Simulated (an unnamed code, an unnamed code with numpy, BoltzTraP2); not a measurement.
# Carriers in TlNO2, part 3 of 4

Wanted: the gap, valleys, effective masses and constant-relaxation-time transport of TlNO2.

unnamed code; DFT PBEsol, scalar-relativistic, plane waves, PAW.

So far, gap on the ground-state mesh (eV): step 2 (a first look on a coarse mesh) 1.71; step 3 (rough relaxation) 1.11; step 4 (relaxing the structure) 1.00; step 5 (tighter thresholds) 1.00; step 7 (effective masses) 1.00.

## 8. Boltzmann transport at constant relaxation time

Boltzmann transport with one relaxation time: doping only moves the chemical potential, and τ drops out of the Seebeck and Hall coefficients.

This step: DFT PBEsol, scalar-relativistic, plane waves, PAW (unnamed code with numpy post-processing).

This step gave:

- hole density-of-states mass at 300 K: 3.07 m_e, all valleys
- electron density-of-states mass at 300 K: 1.33 m_e, all valleys; rough where light
- gap used: 1.001 eV

Rigid bands, constant relaxation time; rows that the mesh does not resolve are left out. Transport, by row, the first 40 of 46 rows:

| T (K) | doping (cm^-3, + holes) | mu - E_VBM (eV) | S x (uV/K) | S y (uV/K) | S z (uV/K) | sigma/tau x (1/(Ω m s)) | sigma/tau y (1/(Ω m s)) | sigma/tau z (1/(Ω m s)) | kappa_e/tau x (W/(m K s)) | kappa_e/tau y (W/(m K s)) | kappa_e/tau z (W/(m K s)) | S² sigma/tau x (W/(m K² s)) | S² sigma/tau y (W/(m K² s)) | S² sigma/tau z (W/(m K² s)) | R_H, B along z (cm³/C) | Lorenz number (1e-8 V²/K²) | conductivity mass (m_e) | minority/majority carriers | mean S with tau ~ 1/DOS (uV/K) |
| --- | --- | --- | --- | --- | --- | --- | --- | --- | --- | --- | --- | --- | --- | --- | --- | --- | --- | --- | --- |
| 300 | -1.00e21 | 1.28 | -35.1 | -39.3 | -37 | 2.01e19 | 2.64e19 | 3.33e19 | 1.43e14 | 1.87e14 | 2.36e14 | 2.47e10 | 4.08e10 | 4.56e10 | -0.00623 | 2.36 | 1.06 | 4.30e-23 | -17.7 |
| 300 | -3.00e20 | 1.122 | -77.9 | -85 | -81.8 | 6.59e18 | 8.75e18 | 1.14e19 | 4.32e13 | 5.72e13 | 7.42e13 | 4.00e10 | 6.33e10 | 7.64e10 | -0.0208 | 2.17 | 0.947 | 6.40e-20 | -53.1 |
| 300 | -3.00e19 | 1.001 | -236.6 | -246.6 | -242.7 | 6.83e17 | 9.07e17 | 1.21e18 | 3.78e12 | 5.01e12 | 6.60e12 | 3.82e10 | 5.52e10 | 7.10e10 | -0.208 | 1.83 | 0.907 | 6.80e-17 | -199.8 |
| 300 | -1.00e19 | 0.9681 | -327.7 | -338.1 | -334 | 2.28e17 | 3.03e17 | 4.04e17 | 1.24e12 | 1.63e12 | 2.15e12 | 2.45e10 | 3.47e10 | 4.50e10 | -0.624 | 1.79 | 0.903 | 7.30e-16 | -289.2 |
| 300 | -3.00e18 | 0.9353 | -430.2 | -440.7 | -436.5 | 6.86e16 | 9.11e16 | 1.21e17 | 3.68e11 | 4.86e11 | 6.41e11 | 1.27e10 | 1.77e10 | 2.31e10 | -2.08 | 1.77 | 0.902 | 8.70e-15 | -391 |
| 300 | -1.00e18 | 0.9064 | -524.5 | -535 | -530.9 | 2.29e16 | 3.04e16 | 4.05e16 | 1.22e11 | 1.62e11 | 2.13e11 | 6.30e9 | 8.70e9 | 1.14e10 | -6.23 | 1.77 | 0.902 | 8.00e-14 | -485.1 |
| 300 | -1.00e17 | 0.8467 | -722.7 | -733.3 | -729.1 | 2.29e15 | 3.04e15 | 4.05e15 | 1.22e10 | 1.61e10 | 2.13e10 | 1.20e9 | 1.63e9 | 2.15e9 | -62.3 | 1.77 | 0.902 | 8.10e-12 | -683.3 |
| 300 | 1.00e17 | 0.1863 | 828.3 | 819.5 | 816.2 | 6.09e14 | 3.35e15 | 4.61e15 | 3.45e9 | 1.64e10 | 2.26e10 | 4.18e8 | 2.25e9 | 3.07e9 | 61.8 | 1.65 | 0.987 | 8.10e-12 | 785.6 |
| 300 | 1.00e18 | 0.1267 | 629.9 | 621 | 617.8 | 6.09e15 | 3.35e16 | 4.61e16 | 3.46e10 | 1.64e11 | 2.27e11 | 2.42e9 | 1.29e10 | 1.76e10 | 6.18 | 1.65 | 0.987 | 8.00e-14 | 587.2 |
| 300 | 3.00e18 | 0.0981 | 535.3 | 526.4 | 523.2 | 1.83e16 | 1.00e17 | 1.38e17 | 1.04e11 | 4.93e11 | 6.80e11 | 5.24e9 | 2.78e10 | 3.78e10 | 2.06 | 1.66 | 0.987 | 8.90e-15 | 492.6 |
| 300 | 1.00e19 | 0.0664 | 431.8 | 422.6 | 419.5 | 6.11e16 | 3.35e17 | 4.61e17 | 3.48e11 | 1.65e12 | 2.28e12 | 1.14e10 | 5.98e10 | 8.11e10 | 0.618 | 1.66 | 0.987 | 7.80e-16 | 389.1 |
| 300 | 3.00e19 | 0.0364 | 337.8 | 328 | 325.1 | 1.84e17 | 1.00e18 | 1.38e18 | 1.06e12 | 5.02e12 | 6.92e12 | 2.10e10 | 1.08e11 | 1.46e11 | 0.206 | 1.69 | 0.988 | 8.10e-17 | 295.2 |
| 300 | 1.00e20 | -7.00e-4 | 236.7 | 224.9 | 222.6 | 6.27e17 | 3.33e18 | 4.57e18 | 3.71e12 | 1.74e13 | 2.40e13 | 3.51e10 | 1.68e11 | 2.27e11 | 0.0617 | 1.76 | 0.991 | 5.80e-18 | 194.4 |
| 300 | 1.00e21 | -0.1366 | 80.5 | 52 | 56 | 7.46e18 | 3.05e19 | 4.19e19 | 5.29e13 | 2.09e14 | 2.89e14 | 4.84e10 | 8.24e10 | 1.31e11 | 0.00613 | 2.3 | 1.06 | 3.00e-21 | 35 |
| 600 | -1.00e21 | 1.272 | -69.4 | -75 | -70.5 | 1.97e19 | 2.58e19 | 3.24e19 | 2.62e14 | 3.31e14 | 4.13e14 | 9.49e10 | 1.45e11 | 1.61e11 | -0.00625 | 2.15 | 1.08 | 6.80e-12 | -36.1 |
| 600 | -3.00e20 | 1.105 | -137.1 | -146.9 | -141.9 | 6.41e18 | 8.49e18 | 1.10e19 | 7.59e13 | 9.80e13 | 1.25e14 | 1.21e11 | 1.83e11 | 2.21e11 | -0.0208 | 1.93 | 0.98 | 5.70e-10 | -99.9 |
| 600 | -1.00e20 | 1.015 | -219.2 | -230.7 | -225.5 | 2.19e18 | 2.90e18 | 3.79e18 | 2.41e13 | 3.13e13 | 4.02e13 | 1.05e11 | 1.54e11 | 1.93e11 | -0.0625 | 1.8 | 0.952 | 9.80e-9 | -179.2 |
| 600 | -3.00e19 | 0.9403 | -318.4 | -330.5 | -325.2 | 6.62e17 | 8.78e17 | 1.15e18 | 7.07e12 | 9.19e12 | 1.18e13 | 6.71e10 | 9.59e10 | 1.22e11 | -0.208 | 1.74 | 0.943 | 1.40e-7 | -276.8 |
| 600 | -1.00e19 | 0.88 | -411.7 | -424 | -418.6 | 2.21e17 | 2.93e17 | 3.85e17 | 2.34e12 | 3.04e12 | 3.92e12 | 3.75e10 | 5.27e10 | 6.74e10 | -0.625 | 1.72 | 0.94 | 1.30e-6 | -369.6 |
| 600 | -3.00e18 | 0.8166 | -515 | -527.3 | -522 | 6.64e16 | 8.81e16 | 1.16e17 | 7.01e11 | 9.13e11 | 1.18e12 | 1.76e10 | 2.45e10 | 3.15e10 | -2.08 | 1.72 | 0.939 | 1.50e-5 | -472.7 |
| 600 | -1.00e18 | 0.7594 | -609.5 | -621.7 | -616.3 | 2.21e16 | 2.94e16 | 3.85e16 | 2.36e11 | 3.14e11 | 4.06e11 | 8.22e9 | 1.14e10 | 1.46e10 | -6.24 | 1.77 | 0.939 | 1.40e-4 | -567.1 |
| 600 | -1.00e17 | 0.6409 | -798 | -798.5 | -789.7 | 2.25e15 | 3.02e15 | 3.96e15 | 4.83e10 | 1.39e11 | 1.89e11 | 1.43e9 | 1.93e9 | 2.47e9 | -60.2 | 6.78 | 0.928 | 0.013 | -755.8 |
| 600 | 1.00e17 | 0.418 | 828 | 833.8 | 842.9 | 7.30e14 | 3.24e15 | 4.46e15 | 8.48e10 | 1.33e11 | 1.78e11 | 5.00e8 | 2.26e9 | 3.17e9 | 54.5 | 7.82 | 1.02 | 0.013 | 773.6 |
| 600 | 1.00e18 | 0.2995 | 717.8 | 682.1 | 685.1 | 6.91e15 | 3.16e16 | 4.35e16 | 9.31e10 | 3.29e11 | 4.58e11 | 3.56e9 | 1.47e10 | 2.04e10 | 6.09 | 1.79 | 1.03 | 1.40e-4 | 655.1 |
| 600 | 3.00e18 | 0.2426 | 624 | 587.9 | 590.8 | 2.07e16 | 9.48e16 | 1.30e17 | 2.58e11 | 9.61e11 | 1.34e12 | 8.07e9 | 3.28e10 | 4.55e10 | 2.03 | 1.73 | 1.03 | 1.50e-5 | 561.3 |
| 600 | 1.00e19 | 0.1799 | 520.5 | 484.2 | 487.2 | 6.91e16 | 3.16e17 | 4.34e17 | 8.53e11 | 3.20e12 | 4.45e12 | 1.87e10 | 7.41e10 | 1.03e11 | 0.61 | 1.73 | 1.03 | 1.40e-6 | 457.7 |
| 600 | 3.00e19 | 0.1218 | 426.2 | 389.6 | 392.7 | 2.08e17 | 9.46e17 | 1.30e18 | 2.57e12 | 9.62e12 | 1.34e13 | 3.78e10 | 1.44e11 | 2.01e11 | 0.203 | 1.74 | 1.03 | 1.50e-7 | 363.4 |
| 600 | 1.00e20 | 0.055 | 323.9 | 286.1 | 289.6 | 7.00e17 | 3.14e18 | 4.31e18 | 8.73e12 | 3.24e13 | 4.52e13 | 7.34e10 | 2.57e11 | 3.62e11 | 0.0609 | 1.77 | 1.04 | 1.20e-8 | 260.9 |
| 600 | 3.00e20 | -0.0147 | 233.5 | 192.5 | 197.3 | 2.16e18 | 9.26e18 | 1.27e19 | 2.75e13 | 9.99e13 | 1.39e14 | 1.18e11 | 3.43e11 | 4.96e11 | 0.0203 | 1.84 | 1.05 | 1.10e-9 | 170.1 |
| 600 | 1.00e21 | -0.1197 | 145.7 | 95.1 | 103.7 | 7.69e18 | 2.91e19 | 4.02e19 | 1.01e14 | 3.42e14 | 4.77e14 | 1.63e11 | 2.63e11 | 4.32e11 | 0.00606 | 1.99 | 1.1 | 4.10e-11 | 84.2 |
| 900 | -1.00e21 | 1.256 | -100.8 | -104.9 | -99 | 1.92e19 | 2.47e19 | 3.09e19 | 3.64e14 | 4.18e14 | 5.15e14 | 1.95e11 | 2.71e11 | 3.02e11 | -0.0063 | 1.93 | 1.13 | 5.30e-8 | -54.7 |
| 900 | -3.00e20 | 1.076 | -180.2 | -189.7 | -183.5 | 6.19e18 | 8.13e18 | 1.04e19 | 1.05e14 | 1.27e14 | 1.60e14 | 2.01e11 | 2.93e11 | 3.50e11 | -0.0209 | 1.76 | 1.03 | 1.80e-6 | -134.7 |
| 900 | -1.00e20 | 0.9629 | -267.3 | -278.4 | -271.9 | 2.11e18 | 2.78e18 | 3.58e18 | 3.42e13 | 4.19e13 | 5.28e13 | 1.51e11 | 2.15e11 | 2.65e11 | -0.0627 | 1.69 | 0.998 | 2.30e-5 | -220.9 |
| 900 | -3.00e19 | 0.8597 | -368.1 | -379.7 | -373.1 | 6.37e17 | 8.41e17 | 1.09e18 | 1.03e13 | 1.30e13 | 1.64e13 | 8.64e10 | 1.21e11 | 1.51e11 | -0.209 | 1.72 | 0.989 | 2.90e-4 | -321.3 |
| 900 | -1.00e19 | 0.7719 | -460.5 | -471 | -463.9 | 2.14e17 | 2.82e17 | 3.66e17 | 3.81e12 | 5.80e12 | 7.51e12 | 4.53e10 | 6.26e10 | 7.86e10 | -0.623 | 2.21 | 0.984 | 0.0027 | -413.7 |
| 900 | -3.00e18 | 0.6796 | -547.4 | -545.2 | -532.4 | 6.65e16 | 8.95e16 | 1.16e17 | 2.48e12 | 6.55e12 | 8.89e12 | 1.99e10 | 2.66e10 | 3.29e10 | -1.93 | 7.31 | 0.96 | 0.029 | -502.6 |
| 900 | -1.00e18 | 0.6078 | -548.2 | -488.8 | -450.4 | 2.78e16 | 4.12e16 | 5.40e16 | 3.85e12 | 1.18e13 | 1.62e13 | 8.37e9 | 9.85e9 | 1.10e10 | -3.76 | 28.8 | - | 0.19 | -514.5 |
| 900 | -1.00e17 | 0.5497 | -361.8 | -218.4 | -139.7 | 1.60e16 | 3.06e16 | 4.08e16 | 6.18e12 | 1.53e13 | 2.07e13 | 2.09e9 | 1.46e9 | 7.97e8 | -3.19 | 53.6 | - | 0.83 | -358.1 |
| 900 | 1.00e17 | 0.5351 | -267.4 | -115.3 | -31 | 1.46e16 | 3.07e16 | 4.12e16 | 6.71e12 | 1.51e13 | 2.05e13 | 1.04e9 | 4.08e8 | 39500000 | -2.35 | 54.3 | - | 0.83 | -275 |
| 900 | 1.00e18 | 0.4771 | 215.1 | 300.6 | 364.4 | 1.40e16 | 4.27e16 | 5.84e16 | 7.00e12 | 1.13e13 | 1.50e13 | 6.49e8 | 3.86e9 | 7.75e9 | 1.24 | 32.2 | - | 0.19 | 165.3 |

Mean of the diagonal. Seebeck coefficient against p-type doping:

| p-type doping (cm^-3) | 300 K (μV/K) | 600 K (μV/K) | 900 K (μV/K) |
| --- | --- | --- | --- |
| 1.0e17 | 821 | 835 | -138 |
| 1.0e18 | 623 | 695 | 293 |
| 3.0e18 | 528 | 601 | 548 |
| 1.0e19 | 425 | 497 | 531 |
| 3.0e19 | 330 | 403 | 445 |
| 1.0e20 | 228 | 300 | 342 |
| 3.0e20 | - | 208 | 249 |
| 1.0e21 | 62.8 | 115 | 151 |

The density of states has structure finer than the step of the table below, so its rows give means over 0.2 eV, whole bins alone (the curve runs from -1.5 to 2.5 eV). Peaks (eV: height): -1.48: 4.15, -0.86: 4.97, 1.94: 3.66, 2.42: 5.05.

Table of density of states by energy, zero at the valence-band maximum; means over each step:

energy (eV), density of states (states/eV/cell) and a bar:
```
     -1.4       1.13 ############
     -1.2       1.08 ############
     -1.0       2.22 ########################
     -0.8       2.77 ##############################
     -0.6       1.33 ##############
     -0.4       1.14 ############
     -0.2       0.91 ##########
      0.0       0.22 ##
      0.2       0.00 
      0.4       0.00 
      0.6       0.00 
      0.8       0.00 
      1.0       0.07 #
      1.2       0.30 ###
      1.4       0.48 #####
      1.6       0.76 ########
      1.8       1.67 ##################
      2.0       2.54 ###########################
      2.2       1.76 ###################
      2.4       2.69 #############################
```

The hot, lightly doped rows show conduction by both carriers. Its onset is set by the gap, which a semilocal level does not get right.

Settings: bands on 10×8×8 points, 1714 star functions (5 a point), sums on 50×40×40; no shift of the gap.

The thermal density-of-states mass of electrons, 1.3 mₑ, agrees with 1.4 mₑ from the curvature and the valley count.

## 9. The same bands in BoltzTraP2

A public code on the same bands checks the own sums.

This step: DFT PBEsol, scalar-relativistic, plane waves, PAW; rigid bands, constant relaxation time (BoltzTraP2 26.3.1).

Run with:

```
btp2 -vv -n 2 interpolate -m 8 -e -0.1 -E 0.1 boltztrap.boltztrap
btp2 -vv -n 2 integrate interpolation.bt2 300:1000:300
```

Numbers of over 12 decimals in the logs are rounded to 6 here.

What it wrote:

```text
[... loader messages cut ...]
INFO    │ successfully loaded a VASP calculation
INFO    │ Fermi energy: 0.199760
INFO    │ Number of independent second-order linear response tensors: 6
INFO    │ Nvalence (before BANDANA) = 30.0
INFO    │ BANDANA output
INFO    │ 13 0.091054 0.128406 True
INFO    │ 14 0.127662 0.181374 True
INFO    │ 15 0.218147 0.272026 True
INFO    │ 16 0.267650 0.371939 True
INFO    │ Nvalence (after BANDANA chops off low and high lying bands) = 4.0
INFO    │ there are 324 irreducible k points in the input
INFO    │ 2592 irreducible k points have been requested
INFO    │ 2 unique rotations
INFO    │ 5184 total k points in the sphere
INFO    │ 2583 irreducible k points have been generated
INFO    │ the interpolation took 0.102 s
INFO    │ about to save the results to <dir>
INFO    │ saving the results took 0.0254 s
INFO    │ successfully loaded a BT2 calculation
INFO    │ Fermi energy: 0.199760
INFO    │ sucessfully loaded interpolation.bt2
INFO    │ rebuilding the bands took 0.0655 s
INFO    │ computing the DOS took 0.00951 s
INFO    │ smoothing the DOS took 0.000326 s
INFO    │ Temperatures: [300. 600. 900.]
INFO    │ Fermi level from DFT: 0.199760
INFO    │ Refined Fermi level: 0.199944
INFO    │ Intrinsic chemical potential for each T: [0.19994441 0.19994441 0.19994441]
INFO    │ Chemical potentials: [0.11738686 0.11786133 0.1183358  0.11881027 0.11928474 0.1197592
INFO    │  ...
INFO    │ computing the FD moments took 0.0683 s
INFO    │ trace output file: interpolation.trace
INFO    │ conductivity/seebeck output file: interpolation.condtens
INFO    │ Hall coefficient output file: interpolation.halltens
INFO    │ JSON output file: interpolation.btj
```

Wall time 2 s (2 threads of AMD EPYC 9R45, shared host); peak memory 0.58 GiB.

(Continued in part 4 of 4.)

[Launcher and loader lines and one remark on files are left out of these logs.]

[Logs are printed without paths, hosts, clocks, repeated set-up lines and the standing remarks that a program may print on its own settings, such as how far it seeks lower states.]

[Hosts, paths, dates, database ids (printed as entryN), source tags and the programs' standing remarks are cut or masked in the printed files.]
